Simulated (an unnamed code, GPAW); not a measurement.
## ZrBr (model structure): what the settings do to the optical spectrum

Aim: to see which settings the spectrum of ZrBr (model structure) depends on. The structure is a model built here, which may or may not match a known phase. The cell is first relaxed with the unnamed code.

Main program and level: GPAW 26.7.0; DFT, LDA, plane-wave PAW (GPAW data sets), scalar-relativistic, RPA, optical limit.

This is a report of a sequence of runs, with most program output left out.

## (1) Set-up

The cell holds 4 atoms: 2 Zr and 2 Br. Cell: a = 3.609 Å, b = 3.609 Å, c = 38.384 Å, α = 90.0°, β = 90.0°, γ = 60.0°. All Cl replaced by Br in a single layer of ZrCl. Vacuum lies along c. The height across the vacuum is the one that the program set for its solve, not the one typed.

## (2) Relaxation

The structure was built or cut out here, so it is relaxed before any spectrum is computed.

This step: DFT, LDA, plane-wave PAW, default files, scalar-relativistic, relaxation (unnamed code).

Input file input.yaml:

```yaml
crystal:
  lattice:
    - [3.6094296019, 0.0, 0.0]
    - [1.8047148009, 3.1258577284, 0.0]
    - [0.0, 0.0, 22.888944]
  atoms:
    - { symbol: Zr, position: [0.3333333333, 0.3333333333, 0.54816426] }
    - { symbol: Zr, position: [0.6666666667, 0.6666666667, 0.45183574] }
    - { symbol: Br, position: [0.0, 0.0, 0.34071272] }
    - { symbol: Br, position: [0.0, 0.0, 0.65928728] }
  periodic: [true, true, false]
kpoints:
  mp_grid: { grid: [7, 7, 1] }
scf:
  occupations: { method: fermi_dirac, width: 0.05 }
hamiltonian:
  xc: lda
output:
  forces: true
  stress: true
relax:
  f_tol: 0.02
  max_steps: 50
  cell: {}
```

Started as:

```console
> dft run input.yaml --threads 1 --pin off --max-ram 4096MiB --backend cpu --events-out ev --progress --plain --runs-dir out
```

Wall time 36 s (1 thread of Arm Neoverse V2, shared host); peak memory 0.5 GiB.

With the open boundary the program solves in a cell lengthened to 38.4 Å along the normal; volumes below are of that cell.

The steps of the relaxation:

```csv
step,energy less that of the first step (eV),largest force component (eV/Å),volume (Å³)
1,0.0000,3.0810,433.07
2,-1.6234,2.0437,425.74
3,-2.3801,1.1614,417.06
4,-2.7971,0.8010,403.31
5,-2.8726,0.1066,393.67
6,-2.8760,0.0489,393.08
7,-2.8763,0.0051,394.11
8*,-2.8748,0.0052,394.11
```

Relaxation steps marked * repeat the geometry before them on a plane-wave basis chosen anew for their cell, so energy and pressure can jump there.

Forces are held to the 12 operations that the run works with; a distortion that breaks them can't arise in this run.

```csv
cell as run,before,after,change
a (Å),3.609,3.443,-4.6 %
b (Å),3.609,3.443,-4.6 %
```

The atoms that moved most (Å, along periodic axes as changes of fractional coordinates times the final cell, across vacuum about the mean position):

```csv
atom,dx,dy,dz,length
Br4,0.000,0.000,-0.628,0.628
Br3,0.000,0.000,0.628,0.628
Zr2,0.000,0.000,-0.059,0.059
Zr1,0.000,0.000,0.059,0.059
```

The relaxed structure:

```
Zr Br
1.0
     3.44327    0.00000    0.00000
     1.72164    2.98196    0.00000
     0.00000    0.00000   38.38367
Zr Br
2 2
Direct
  0.33333 0.33333 0.32842
  0.66667 0.66667 0.26790
  0.00000 0.00000 0.21953
  0.00000 0.00000 0.37679
```

The relaxation ends with a largest force component of 0.0052 eV/Å.

## (3) Ground state

First the ground state: is it a metal or has it a gap?

This step: DFT, LDA, plane-wave PAW (GPAW data sets), scalar-relativistic, ground state (GPAW 26.7.0).

The cell differs from the one that the last finished run ended in (c 38.384 → 22.889 Å).

Input file gs.py:

```python
from ase import Atoms
from ase.dft.bandgap import bandgap
from gpaw import GPAW, PW, FermiDirac

atoms = Atoms(['Zr', 'Zr', 'Br', 'Br'],
              cell=[[3.443270705410, 0.000000000000, 0.000000000000],
                    [1.721635352705, 2.981959902992, 0.000000000000],
                    [0.000000000000, 0.000000000000, 22.888944000000]],
              scaled_positions=[[0.333333333333, 0.333333333333, 0.550743178300],
                                [0.666666666667, 0.666666666667, 0.449256821700],
                                [0.000000000000, 1.000000000000, 0.368143810500],
                                [1.000000000000, 0.000000000000, 0.631856189500]],
              pbc=[True, True, False])
atoms.calc = GPAW(mode=PW(400), xc='LDA', kpts={'size': (8, 8, 1), 'gamma': True},
                  occupations=FermiDirac(0.05), maxiter=150, txt='gs.txt')
print('energy (eV)', atoms.get_potential_energy())
print('Fermi level (eV)', atoms.calc.get_fermi_level())
print('valence electrons', atoms.calc.get_number_of_electrons())
print('gap (eV)', bandgap(atoms.calc, output=None)[0])
print('direct gap (eV)', bandgap(atoms.calc, direct=True, output=None)[0])
atoms.calc.write('gs.gpw')
```

Started as:

```console
> OMP_NUM_THREADS=1 python gs.py
```

Read-outs, printed or worked out from the files:

```
energy       : -24.68 eV
Fermi energy : 0.8633 eV
electrons    : 38
```

There are states at the Fermi level within the smearing, so the occupations stay smeared and the carriers get a Drude term.

## (4) Bands for the response

The response needs many more empty bands than the density does.

This step: DFT, LDA, plane-wave PAW (GPAW data sets), scalar-relativistic, bands at fixed density (GPAW 26.7.0).

Input file nscf.py:

```python
from ase.dft.bandgap import bandgap
from gpaw import GPAW, FermiDirac

calc = GPAW('gs.gpw').fixed_density(kpts={'size': (30, 30, 1), 'gamma': True}, nbands=68, convergence={'bands': 62},
                                    occupations=FermiDirac(0.05), txt='nscf.txt')
print('gap (eV)', bandgap(calc, output=None)[0])
print('direct gap (eV)', bandgap(calc, direct=True, output=None)[0])
print('top band over the Fermi level (eV)', min(calc.get_eigenvalues(kpt=k)[61] for k in range(len(calc.get_ibz_k_points()))) - calc.get_fermi_level())
calc.write('full.gpw', mode='all')
```

Started as:

```console
> OMP_NUM_THREADS=1 python nscf.py
```

## (5) Dielectric function, RPA

Local fields let the induced charge screen the field inside the cell, which as a rule lowers ε, most along directions where the density is uneven.

This step: DFT, LDA, plane-wave PAW (GPAW data sets), scalar-relativistic, RPA, optical limit (GPAW 26.7.0).

Input file df.py:

```python
from gpaw.response.df import DielectricFunction

df = DielectricFunction('full.gpw', frequencies={'type': 'nonlinear', 'domega0': 0.03, 'omega2': 8},
                        ecut=50,
                        eta=0.2,
                        nbands=62,
                        truncation='2D',
                        rate=0.03,
                        txt='df.txt')
for direction in ['x', 'z']:
    df.get_polarizability(xc='RPA', direction=direction, filename=f'df_{direction}.csv')
```

Started as:

```console
> OMP_NUM_THREADS=1 python df.py
```

Numbers from this step:

- strongest absorbance peak: 2.952 eV
- peak absorbance: 15.32 %

Absorbance of the free sheet, E ∥ x against photon energy; read off at these points:

photon energy (eV), absorbance of the free sheet, E ∥ x (%) and a bar from the least value:
```
     0.50        2.0 
     1.00        3.3 ###
     1.50        4.8 ######
     2.00        5.8 ########
     2.50        8.9 ################
     2.94       15.3 ##############################
     3.00       15.2 ##############################
     3.50        9.7 #################
     4.00        9.4 #################
     4.50       14.4 ############################
     5.00       14.6 ############################
     5.17       14.7 #############################
     5.50       13.2 #########################
     6.00       12.3 #######################
     6.28       13.3 #########################
     6.50       12.9 #########################
     7.00       11.7 ######################
     7.50        9.6 #################
     8.00       10.1 ##################
     8.50       10.9 ####################
     9.00       12.1 #######################
     9.50       12.8 ########################
    10.00       12.0 #######################
    10.50       13.1 #########################
    11.00       12.5 ########################
    11.50       11.0 ####################
    12.00       10.5 ###################
    12.50        9.7 #################
    13.00        9.7 #################
    13.50       10.1 ##################
    14.00        9.9 ##################
    14.50        9.7 #################
    15.00        8.5 ###############
    15.50        7.4 ############
    16.00        7.4 ############
```

## (6) Carrier damping, 0.4 eV

The carriers' scattering rate is a typed number in the Drude term.

df.py, as its differences from that of step 5:

```diff
@@ -7,5 +7,5 @@
                         truncation='2D',
-                        rate=0.03,
+                        rate=0.4,
                         txt='df.txt')
-for direction in ['x', 'z']:
+for direction in ['x']:
     df.get_polarizability(xc='RPA', direction=direction, filename=f'df_{direction}.csv')
```

Started as:

```console
> OMP_NUM_THREADS=1 python df.py
```

Read-outs, printed or worked out from the files:

```
peak absorbance : 15.36 %
```

The runs together. The absorbance of the free sheet by photon energy; read off at these points:

```csv
photon energy (eV),base run (%),"carrier damping, 0.4 eV (%)"
0.50,2.04,-
1.00,3.27,-
1.50,4.81,4.99
2.00,5.75,5.86
2.50,8.90,8.97
2.94,15.3,15.3
3.00,15.2,15.2
3.50,9.67,9.71
4.00,9.38,9.40
4.50,14.4,14.4
5.00,14.6,14.6
5.17,14.7,14.7
5.50,13.2,13.3
6.00,12.3,12.3
6.28,13.3,13.3
6.50,12.9,12.9
7.00,11.7,11.7
7.50,9.64,9.65
8.00,10.1,10.1
8.50,10.9,10.9
9.00,12.1,12.2
9.50,12.8,12.8
10.00,12.0,12.0
10.50,13.1,13.1
11.00,12.5,12.6
11.50,11.0,11.0
12.00,10.5,10.5
12.50,9.70,9.71
13.00,9.66,9.66
13.50,10.1,10.1
14.00,9.93,9.93
14.50,9.73,9.74
15.00,8.51,8.51
15.50,7.36,7.36
16.00,7.42,7.42
```

The strongest peak stays at 2.95 eV.

## (7) Tetrahedron sum

Another way to do the sum over the zone.

df.py, as its differences from that of step 6:

```diff
@@ -7,3 +7,4 @@
                         truncation='2D',
-                        rate=0.4,
+                        integrationmode='tetrahedron integration',
+                        rate=0.03,
                         txt='df.txt')
```

Started as:

```console
> OMP_NUM_THREADS=1 python df.py
```

Numbers from this step:

```
strongest absorbance peak : 5.186 eV
peak absorbance           : 15.31 %
```

The tetrahedron sum gives smoother curves; where it departs from the point sum, at least one of the two isn't converged on this mesh.

The runs together. Table of absorbance of the free sheet by photon energy; read off at these points:

```csv
photon energy (eV),base run (%),tetrahedron sum (%)
0.50,2.04,2.06
1.00,3.27,3.44
1.50,4.81,5.02
2.00,5.75,5.88
2.50,8.90,8.85
2.94,15.3,14.9
3.00,15.2,14.8
3.50,9.67,9.56
4.00,9.38,9.12
4.50,14.4,14.3
5.00,14.6,14.9
5.17,14.7,15.3
5.50,13.2,13.5
6.00,12.3,12.4
6.28,13.3,13.0
6.50,12.9,12.7
7.00,11.7,11.5
7.50,9.64,9.65
8.00,10.1,10.2
8.50,10.9,11.0
9.00,12.1,12.1
9.50,12.8,13.0
10.00,12.0,12.0
10.50,13.1,13.1
11.00,12.5,12.7
11.50,11.0,10.9
12.00,10.5,10.5
12.50,9.70,9.60
13.00,9.66,9.76
13.50,10.1,10.2
14.00,9.93,10.1
14.50,9.73,9.84
15.00,8.51,8.54
15.50,7.36,7.38
16.00,7.42,7.35
```

The strongest peak, at 2.95 eV before, now lies at 5.19 eV (another peak of like height takes the lead).

## (8) Fewer bands

Transitions reach only as high as the empty bands summed, and the bands left out also lower the static response.

df.py, as its differences from that of step 7:

```diff
@@ -5,5 +5,4 @@
                         eta=0.2,
-                        nbands=62,
+                        nbands=33,
                         truncation='2D',
-                        integrationmode='tetrahedron integration',
                         rate=0.03,
```

Started as:

```console
> OMP_NUM_THREADS=1 python df.py
```

Read-outs, printed or worked out from the files:

| Property | Result |
| --- | --- |
| strongest absorbance peak | 2.954 eV |
| peak absorbance | 15.30 % |

The runs together. Absorbance of the free sheet against photon energy; read off at these points:

```csv
photon energy (eV),base run (%),fewer bands (%)
0.50,2.04,2.04
1.00,3.27,3.26
1.50,4.81,4.80
2.00,5.75,5.74
2.50,8.90,8.90
2.94,15.3,15.3
3.00,15.2,15.2
3.50,9.67,9.79
4.00,9.38,9.47
4.50,14.4,14.7
5.00,14.6,14.9
5.17,14.7,15.0
5.50,13.2,13.5
6.00,12.3,-
6.28,13.3,-
6.50,12.9,-
7.00,11.7,-
7.50,9.64,-
8.00,10.1,-
8.50,10.9,-
9.00,12.1,-
9.50,12.8,-
10.00,12.0,-
10.50,13.1,-
11.00,12.5,-
11.50,11.0,-
12.00,10.5,-
12.50,9.70,-
13.00,9.66,-
13.50,10.1,-
14.00,9.93,-
14.50,9.73,-
15.00,8.51,-
15.50,7.36,-
16.00,7.42,-
```

The strongest peak stays at 2.95 eV.

## (9) Results

```json
{
 "strongest absorbance peak": "2.95 eV",
 "peak absorbance": "15.3 %"
}
```

In the base run the highest peak of the absorbance, the carriers’ rise at the lowest energies apart, is 15.3 % of normally incident light, at 2.95 eV (E ∥ x, up to 16 eV). The carriers' damping of 0.03 eV is typed, not computed; it shapes the response at the lowest energies. The run has no spin polarisation; magnetic order or correlation, untested here, could change the spectrum. The sum runs over mesh points, so small or evenly spaced maxima can still be ripples of the mesh. The curves end at 16 eV, about where the summed bands run out. GPAW gives the polarisability directly, with the Coulomb interaction cut off across the sheet. In this version of GPAW the matrix elements of the optical limit are incomplete, which can lower ε − 1 by up to a tenth where first-row anions or d states rule, and shift it by more in d metals. GPAW's carrier term has the form −ωp²/(ω + i·rate)², which damps like twice the rate and fails at low energy, so the curves leave the lowest energies out.

[Machine, clock and banner lines and Python warnings are left out of the logs.]

[Logs are printed without paths, hosts, clocks, repeated set-up lines and the standing remarks that a program may print on its own settings, such as how far it seeks lower states.]

[Hosts, paths, dates, database ids (printed as entryN), source tags and the programs' standing remarks are cut or masked in the printed files.]
